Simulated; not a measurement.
G0W0 rungs for SnS (Pnma).

```
Sn S
1.0
    11.20000    0.00000    0.00000
     0.00000    3.98700    0.00000
     0.00000    0.00000    4.33400
Sn S
4 4
Cartesian
  1.3373 0.9968 0.5192
  4.2627 2.9903 2.6862
  6.9373 0.9968 1.6478
  9.8627 2.9903 3.8148
  9.5290 0.9968 2.0773
  7.2710 2.9903 4.2443
  3.9290 0.9968 0.0897
  1.6710 2.9903 2.2567
```

The cell and positions come from the Crystallography Open Database and are kept as given unless a step says otherwise. PAW set soft_2, made with PBE.

Runs so far (start PBE, default PAW files, 2×4×4 mesh). Times are wall times on 1 × NVIDIA H100 80GB HBM3 (shared by 6 runs) with 2 threads of AMD EPYC 7R13 (Zen 3), shared host, good to a factor of about two.

```tsv
bands summed	cutoff (eV)	gap on the mesh (eV)	time
214	54	1.163	20 s
533	108	1.282	40 s
```

**Question.** What should the next rung give, with 1101 bands and screening to 180 eV, and where is the limit?

The error falls about as one over the bands when the cutoff rises with them. A line through the two highest rungs given predicts 1.323 eV; the run gave 1.369 eV, a miss of 0.046 eV, so the law fails here: the steps don't follow it yet. The two highest rungs put the limit near 1.451 eV, the pair below near 1.362 eV; neither can be trusted until a further rung is run.

Gaps are over the mesh's points; an edge off the mesh would be missed. Limits: not at the basis limit; no spin-orbit coupling; coarse k mesh.

[Paths, hosts, dates, memory and timing lines, banners, echoed tables and standing remarks are left out of the program output.]

[Logs are printed without paths, hosts, clocks, repeated set-up lines and the standing remarks that a program may print on its own settings, such as how far it seeks lower states.]

[Runs of the session that timed out or met a known fault of the program may be left out.]

[Cells called generated may have been cut or substituted from an entry of the Crystallography Open Database or the Materials Project.]

[Hosts, paths, dates, database ids (printed as entryN), source tags and the programs' standing remarks are cut or masked in the printed files.]
